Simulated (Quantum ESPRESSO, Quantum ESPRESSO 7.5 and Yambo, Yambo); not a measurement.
## Quasiparticle gap of RbCl (Pm-3m) in Yambo

Aim: the G0W0 gap of RbCl (Pm-3m) on LDA, step by step.

Program: Quantum ESPRESSO 7.5 and Yambo 5.3.0. Level of theory: LDA and many-body steps on it, plane waves. Results are calculated unless marked as measured.

### 1. Starting point

It takes space group Pm-3m (No. 221, cubic). Conventional cell: a = 3.936 Å, b = 3.936 Å, c = 3.936 Å, α = 90.00°, β = 90.00°, γ = 90.00°. Nearest to Rb lie 8 Cl at 3.41 Å. Nearest to Cl lie 8 Rb at 3.41 Å. Farther neighbours and most contacts between anions are not listed.

The cell and positions are those that the Materials Project relaxed with its own functionals (PBE, PBE+U or r2SCAN), kept fixed. This is not the form that RbCl usually takes at ambient conditions.

### 2. Ground state

This step: Quantum ESPRESSO 7.5; DFT, LDA, plane waves, norm-conserving pseudopotentials.

The ground-state density comes first.

Input file pw.in:

```
&control
  calculation = 'scf'
  prefix = 'x'
  outdir = 'o'
  pseudo_dir = 'pseudo'
/
&system
  ibrav = 0
  nat = 2
  ntyp = 2
  ecutwfc = 48.0
  nbnd = 13
  force_symmorphic = .true.
/
&electrons
  conv_thr = 1e-10
  electron_maxstep = 80
  mixing_beta = 0.5
/
ATOMIC_SPECIES
  Rb 85.468 Rb.upf
  Cl 35.45 Cl.upf
CELL_PARAMETERS angstrom
  3.9359705100 0.0000000000 0.0000000000
  0.0000000000 3.9359705100 0.0000000000
  0.0000000000 0.0000000000 3.9359705100
ATOMIC_POSITIONS crystal
  Rb 0.0000000000 0.0000000000 0.0000000000
  Cl 0.5000000000 0.5000000000 0.5000000000
K_POINTS automatic
  6 6 6 0 0 0
```

Run with:

```
> OMP_NUM_THREADS=1 mpirun -n 4 pw.x -nk 4 -in pw.in > pw.out
```

Output:

```text
Program PWSCF v.7.5 starts

     This program is part of the open-source Quantum ESPRESSO suite
     for quantum simulation of materials; please cite
         "P. Giannozzi et al., J. Phys.:Condens. Matter 21 395502 (2009);
         "P. Giannozzi et al., J. Phys.:Condens. Matter 29 465901 (2017);
         "P. Giannozzi et al., J. Chem. Phys. 152 154105 (2020);
     in publications or presentations arising from this work. More details at
     Message from routine setup:
     using ibrav=0 with symmetry is DISCOURAGED, use correct ibrav instead

     G-vector sticks info

     bravais-lattice index     =            0
     lattice parameter (alat)  =       7.4379  a.u.
     unit-cell volume          =     411.4832 (a.u.)^3
     number of atoms/cell      =            2
     number of atomic types    =            2
     number of electrons       =        16.00
     number of Kohn-Sham states=           13
     kinetic-energy cutoff     =      48.0000  Ry
     charge density cutoff     =     192.0000  Ry
     scf convergence threshold =      1.0E-10
     mixing beta               =       0.5000
     number of iterations used =            8  plain     mixing
     Exchange-correlation= SLA  PW   NOGX NOGC
                           (   1   4   0   0   0   0   0)

     celldm(1)=   7.437906  celldm(2)=   0.000000  celldm(3)=   0.000000
     celldm(4)=   0.000000  celldm(5)=   0.000000  celldm(6)=   0.000000

     crystal axes: (cart. coord. in units of alat)
               a(1) = (   1.000000   0.000000   0.000000 )
               a(2) = (   0.000000   1.000000   0.000000 )
               a(3) = (   0.000000   0.000000   1.000000 )

     reciprocal axes: (cart. coord. in units 2 pi/alat)
               b(1) = (  1.000000  0.000000  0.000000 )
               b(2) = (  0.000000  1.000000  0.000000 )
               b(3) = (  0.000000  0.000000  1.000000 )
     Pseudo is Norm-conserving + core correction, Zval =  9.0
     Generated using ONCVPSP code by D. R. Hamann
     Using radial grid of 2226 points,  6 beta functions with:
     Pseudo is Norm-conserving + core correction, Zval =  7.0
     Generated using ONCVPSP code by D. R. Hamann
     Using radial grid of 1016 points,  6 beta functions with:
     Rb                9.00    85.46800     Rb( 1.00)
     Cl                7.00    35.45000     Cl( 1.00)

     48 Sym. Ops., with inversion, found

   Cartesian axes

     site n.     atom                  positions (alat units)
         1        Rb     tau(   1) = (   0.0000000   0.0000000   0.0000000  )
         2        Cl     tau(   2) = (   0.5000000   0.5000000   0.5000000  )

     number of k points=    20
                       cart. coord. in units 2pi/alat
        k(    1) = (   0.0000000   0.0000000   0.0000000), wk =   0.0092593
        k(    2) = (   0.0000000   0.0000000   0.1666667), wk =   0.0555556
        k(    3) = (   0.0000000   0.0000000   0.3333333), wk =   0.0555556
        k(    4) = (   0.0000000   0.0000000  -0.5000000), wk =   0.0277778
        k(    5) = (   0.0000000   0.1666667   0.1666667), wk =   0.1111111
        k(    6) = (   0.0000000   0.1666667   0.3333333), wk =   0.2222222
        k(    7) = (   0.0000000   0.1666667  -0.5000000), wk =   0.1111111
        k(    8) = (   0.0000000   0.3333333   0.3333333), wk =   0.1111111
        k(    9) = (   0.0000000   0.3333333  -0.5000000), wk =   0.1111111
        k(   10) = (   0.0000000  -0.5000000  -0.5000000), wk =   0.0277778
     [... 8 further rows ...]
        k(   19) = (   0.3333333  -0.5000000  -0.5000000), wk =   0.0555556
        k(   20) = (  -0.5000000  -0.5000000  -0.5000000), wk =   0.0092593

     Dense  grid:    18613 G-vectors     FFT dimensions: (  36,  36,  36)

     Initial potential from superposition of free atoms

     starting charge      15.9799, renormalised to      16.0000
     Starting wfcs are    9 randomized atomic wfcs +    4 random wfcs

     per-process dynamical memory:    16.7 Mb

     Self-consistent Calculation

     iteration #  1     ecut=    48.00 Ry     beta= 0.50

     Threshold (ethr) on eigenvalues was too large:
     Diagonalizing with lowered threshold

     total energy              =     -87.28568493 Ry
     estimated scf accuracy    <       0.06425354 Ry

     iteration #  2     ecut=    48.00 Ry     beta= 0.50

     total energy              =     -87.30030178 Ry
     estimated scf accuracy    <       0.00425237 Ry

     iteration #  3     ecut=    48.00 Ry     beta= 0.50

     total energy              =     -87.30051121 Ry
     estimated scf accuracy    <       0.00071966 Ry

     iteration #  4     ecut=    48.00 Ry     beta= 0.50

     total energy              =     -87.30054973 Ry
     estimated scf accuracy    <       0.00000481 Ry

     iteration #  5     ecut=    48.00 Ry     beta= 0.50

     total energy              =     -87.30055202 Ry
     estimated scf accuracy    <       0.00000038 Ry

     iteration #  6     ecut=    48.00 Ry     beta= 0.50

     total energy              =     -87.30055207 Ry
     estimated scf accuracy    <       0.00000002 Ry

     iteration #  7     ecut=    48.00 Ry     beta= 0.50

     total energy              =     -87.30055208 Ry
     estimated scf accuracy    <          7.7E-10 Ry

     iteration #  8     ecut=    48.00 Ry     beta= 0.50

     End of self-consistent calculation

          k = 0.0000 0.0000 0.0000 (  2325 PWs)   bands (ev):

   -22.0812  -9.9243  -5.9892  -5.9892  -5.9892   2.3070   2.3070   2.3070
     6.9272   8.3314   8.3314  13.2330  13.2330

          k = 0.0000 0.0000 0.1667 (  2305 PWs)   bands (ev):

   -22.0719  -9.9296  -6.0534  -5.9709  -5.9709   1.8397   2.2790   2.2790
     7.6010   8.5552   8.9402  13.0503  13.0504

          k = 0.0000 0.0000 0.3333 (  2316 PWs)   bands (ev):

   -22.0532  -9.9442  -6.1652  -5.9337  -5.9337   1.1058   2.2204   2.2204
     9.0283   9.1692  10.1471  12.8776  12.8776

          k = 0.0000 0.0000-0.5000 (  2360 PWs)   bands (ev):

     [... further k-points ...]

     highest occupied, lowest unoccupied level (ev):     2.4036    6.9272

!    total energy              =     -87.30055208 Ry
     estimated scf accuracy    <          5.7E-11 Ry

     The total energy is the sum of the following terms:
     one-electron contribution =     -13.99682691 Ry
     hartree contribution      =      12.90009835 Ry
     xc contribution           =     -23.02843708 Ry
     ewald contribution        =     -63.17538644 Ry

     convergence has been achieved in   8 iterations

     XML data file, charge density, pseudopotentials, collected wavefunctions

=------------------------------------------------------------------------------=
   JOB DONE.
=------------------------------------------------------------------------------=
```

Run time: 3 s. Hardware: 4 MPI ranks of Arm Neoverse V1, shared host; peak memory 0.25 GiB; 12 s of CPU time.

This step gave:

```
total energy               : -1187.7845 eV
gap                        : 4.524 eV
k of the valence top       : 0, -0.5, -0.5
k of the conduction bottom : 0, 0, 0
least direct gap           : 4.620 eV
```

The gap is indirect, with the least direct gap 0.10 eV higher.

### 3. Bands along the symmetry lines

The cheap functional maps the bands first; the places of the edges decide which points the dearer methods must see.

Input file pw.in:

```
&control
  calculation = 'bands'
  prefix = 'x'
  outdir = 'o'
  pseudo_dir = 'pseudo'
/
&system
  ibrav = 0
  nat = 2
  ntyp = 2
  ecutwfc = 48.0
  nbnd = 14
  force_symmorphic = .true.
/
&electrons
  conv_thr = 1e-9
  electron_maxstep = 80
  diago_full_acc = .true.
  diago_thr_init = 5e-6
/
ATOMIC_SPECIES
  Rb 85.468 Rb.upf
  Cl 35.45 Cl.upf
CELL_PARAMETERS angstrom
  3.9359705100 0.0000000000 0.0000000000
  0.0000000000 3.9359705100 0.0000000000
  0.0000000000 0.0000000000 3.9359705100
ATOMIC_POSITIONS crystal
  Rb 0.0000000000 0.0000000000 0.0000000000
  Cl 0.5000000000 0.5000000000 0.5000000000
K_POINTS crystal
  50
  0.00000000 0.00000000 0.00000000 1
  0.00000000 0.06250000 0.00000000 1
  0.00000000 0.12500000 0.00000000 1
  0.00000000 0.18750000 0.00000000 1
  0.00000000 0.25000000 0.00000000 1
  0.00000000 0.31250000 0.00000000 1
  0.00000000 0.37500000 0.00000000 1
  0.00000000 0.43750000 0.00000000 1
  0.00000000 0.50000000 0.00000000 1
  0.06250000 0.50000000 0.00000000 1
  0.12500000 0.50000000 0.00000000 1
  0.18750000 0.50000000 0.00000000 1
  0.25000000 0.50000000 0.00000000 1
  0.31250000 0.50000000 0.00000000 1
  0.37500000 0.50000000 0.00000000 1
  0.43750000 0.50000000 0.00000000 1
  0.50000000 0.50000000 0.00000000 1
  0.43750000 0.43750000 0.00000000 1
  0.37500000 0.37500000 0.00000000 1
  0.31250000 0.31250000 0.00000000 1
  0.25000000 0.25000000 0.00000000 1
  0.18750000 0.18750000 0.00000000 1
  0.12500000 0.12500000 0.00000000 1
  0.06250000 0.06250000 0.00000000 1
  0.00000000 0.00000000 0.00000000 1
  0.06250000 0.06250000 0.06250000 1
  0.12500000 0.12500000 0.12500000 1
  0.18750000 0.18750000 0.18750000 1
  0.25000000 0.25000000 0.25000000 1
  0.31250000 0.31250000 0.31250000 1
  0.37500000 0.37500000 0.37500000 1
  0.43750000 0.43750000 0.43750000 1
  0.50000000 0.50000000 0.50000000 1
  0.43750000 0.50000000 0.43750000 1
  0.37500000 0.50000000 0.37500000 1
  0.31250000 0.50000000 0.31250000 1
  0.25000000 0.50000000 0.25000000 1
  0.18750000 0.50000000 0.18750000 1
  0.12500000 0.50000000 0.12500000 1
  0.06250000 0.50000000 0.06250000 1
  0.00000000 0.50000000 0.00000000 1
  0.50000000 0.50000000 0.50000000 1
  0.50000000 0.50000000 0.43750000 1
  0.50000000 0.50000000 0.37500000 1
  0.50000000 0.50000000 0.31250000 1
  0.50000000 0.50000000 0.25000000 1
  0.50000000 0.50000000 0.18750000 1
  0.50000000 0.50000000 0.12500000 1
  0.50000000 0.50000000 0.06250000 1
  0.50000000 0.50000000 0.00000000 1
```

Output:

```text
[banner, memory and clock lines left out]
Program PWSCF v.7.5 starts

     Atomic positions and unit cell read from directory:
     o/x.save/

     Message from routine setup:
     using ibrav=0 with symmetry is DISCOURAGED, use correct ibrav instead

     G-vector sticks info

     bravais-lattice index     =            0
     lattice parameter (alat)  =       7.4379  a.u.
     unit-cell volume          =     411.4832 (a.u.)^3
     number of atoms/cell      =            2
     number of atomic types    =            2
     number of electrons       =        16.00
     number of Kohn-Sham states=           14
     kinetic-energy cutoff     =      48.0000  Ry
     charge density cutoff     =     192.0000  Ry
     Exchange-correlation= SLA  PW   NOGX NOGC
                           (   1   4   0   0   0   0   0)

     celldm(1)=   7.437906  celldm(2)=   0.000000  celldm(3)=   0.000000
     celldm(4)=   0.000000  celldm(5)=   0.000000  celldm(6)=   0.000000

     crystal axes: (cart. coord. in units of alat)
               a(1) = (   1.000000   0.000000   0.000000 )
               a(2) = (   0.000000   1.000000   0.000000 )
               a(3) = (   0.000000   0.000000   1.000000 )

     reciprocal axes: (cart. coord. in units 2 pi/alat)
               b(1) = (  1.000000  0.000000  0.000000 )
               b(2) = (  0.000000  1.000000  0.000000 )
               b(3) = (  0.000000  0.000000  1.000000 )
     Pseudo is Norm-conserving + core correction, Zval =  9.0
     Generated using ONCVPSP code by D. R. Hamann
     Using radial grid of 2226 points,  6 beta functions with:
     Pseudo is Norm-conserving + core correction, Zval =  7.0
     Generated using ONCVPSP code by D. R. Hamann
     Using radial grid of 1016 points,  6 beta functions with:
     Rb                9.00    85.46800     Rb( 1.00)
     Cl                7.00    35.45000     Cl( 1.00)

     48 Sym. Ops., with inversion, found

   Cartesian axes

     site n.     atom                  positions (alat units)
         1        Rb     tau(   1) = (   0.0000000   0.0000000   0.0000000  )
         2        Cl     tau(   2) = (   0.5000000   0.5000000   0.5000000  )

     number of k points=    50
                       cart. coord. in units 2pi/alat
        k(    1) = (   0.0000000   0.0000000   0.0000000), wk =   0.0400000
        k(    2) = (   0.0000000   0.0625000   0.0000000), wk =   0.0400000
        k(    3) = (   0.0000000   0.1250000   0.0000000), wk =   0.0400000
[...]
[... 38 further rows ...]
        k(   49) = (   0.5000000   0.5000000   0.0625000), wk =   0.0400000
        k(   50) = (   0.5000000   0.5000000   0.0000000), wk =   0.0400000

     Dense  grid:    18613 G-vectors     FFT dimensions: (  36,  36,  36)

     The potential is recalculated from file :
     o/x.save/charge-density

     Starting wfcs are    9 randomized atomic wfcs +    5 random wfcs

     Band Structure Calculation

     End of band structure calculation

          k = 0.0000 0.0000 0.0000 (  2325 PWs)   bands (ev):

   -22.0811  -9.9243  -5.9892  -5.9892  -5.9892   2.3071   2.3071   2.3071
     6.9272   8.3314   8.3314  13.2330  13.2331  13.2331

          k = 0.0000 0.0625 0.0000 (  2321 PWs)   bands (ev):

   -22.0797  -9.9250  -5.9994  -5.9864  -5.9864   2.2290   2.3029   2.3029
     7.0328   8.3632   8.4233  13.2006  13.2006  13.2589

          k = 0.0000 0.1250 0.0000 (  2317 PWs)   bands (ev):

   -22.0757  -9.9272  -6.0275  -5.9785  -5.9785   2.0215   2.2908   2.2908
     7.3260   8.4581   8.6868  13.1176  13.1176  13.3354

[...]
k = 0.5000 0.5000 0.0625 (  2320 PWs)   bands (ev):

   -22.0087  -9.7178  -6.4600  -6.4600  -5.8823   1.5241   1.5241   2.3424
     8.3338   9.1525  11.0410  11.0410  13.7717  13.7717

          k = 0.5000 0.5000 0.0000 (  2296 PWs)   bands (ev):

   -22.0100  -9.7223  -6.4649  -6.4649  -5.8633   1.5398   1.5398   2.4037
     8.2412   9.0418  11.0421  11.0421  13.8248  13.8248

     XML data file, pseudopotentials, collected wavefunctions
```

It took 2.8 s on 4 MPI ranks; peak memory 0.23 GiB.

This step gave:

| Quantity | Value |
| --- | --- |
| gap | 4.524 eV |
| k of the valence top | 0.5, 0.5, 0 |
| k of the conduction bottom | 0, 0, 0 |
| least direct gap | 4.620 eV |

The gap is 4.524 eV, as in the run before at this level.

Electronic bands along the path, in eV, zero at the top of the highest filled band; v1 is the highest filled band, c1 the lowest empty one:

```tsv
point	v4	v3	v2	v1	c1	c2	c3	c4
Γ	-8.39	-0.10	-0.10	-0.10	4.52	5.93	5.93	10.83
halfway	-8.36	-0.95	-0.15	-0.15	5.87	6.42	7.15	10.53
X	-8.32	-1.61	-0.21	-0.21	7.29	7.81	7.97	9.49
halfway	-8.29	-1.24	-0.57	-0.11	6.63	7.29	8.85	9.41
M	-8.27	-0.86	-0.86	0.00	5.84	6.64	8.64	8.64
halfway	-8.32	-0.95	-0.55	-0.13	6.37	6.96	8.04	9.51
Γ	-8.39	-0.10	-0.10	-0.10	4.52	5.93	5.93	10.83
halfway	-8.50	-0.73	-0.67	-0.67	7.37	8.08	8.08	8.65
R	-8.73	-1.27	-1.27	-1.27	9.31	9.31	9.31	9.53
halfway	-8.53	-1.14	-0.79	-0.48	7.45	7.85	8.09	9.24
X	-8.32	-1.61	-0.21	-0.21	7.29	7.81	7.97	9.49
jump to R	-8.73	-1.27	-1.27	-1.27	9.31	9.31	9.31	9.53
halfway	-8.51	-1.07	-1.07	-0.71	7.20	8.06	8.71	8.71
M	-8.27	-0.86	-0.86	0.00	5.84	6.64	8.64	8.64
```

The electronic bands as a text plot (rows in eV, shown from -8.0 to 9.3 only):

```
    8.9 |           ++++++++            ++ +++  ++  ++++  +++++++
    8.2 |     ++++++        ++          +++++    ++++ ++++ +++
    7.5 |   ++ ++++++      +  +       ++++        ++++++++   ++
    6.7 |  ++++    +++++++++++++     +++                      +++
    6.0 |++++        ++++++ +++++++++                          ++
    5.3 |  +                   +     +
    4.6 |++                     +++++
    3.9 |
    3.1 |
    2.4 |
    1.7 |
    1.0 |
    0.3 |            ******                                     *
   -0.5 |*************    *****************       ********   ***
   -1.2 |   ***   ************            **************  *******
   -1.9 |      ***                                      **
   -2.6 |
   -3.3 |
   -4.0 |
   -4.8 |
   -5.5 |
   -6.2 |
   -6.9 |
   -7.6 |
         Γ      X      M          Γ            R        X|R     M
```

(Continued in part 2 of 3.)

[Paths, hosts, dates, memory and timing lines, banners, echoed tables and standing remarks are left out of the program output.]

[Logs are printed without paths, hosts, clocks, repeated set-up lines and the standing remarks that a program may print on its own settings, such as how far it seeks lower states.]

[Runs of the session that timed out or met a known fault of the program may be left out.]

[Hosts, paths, dates, database ids (printed as entryN), source tags and the programs' standing remarks are cut or masked in the printed files.]
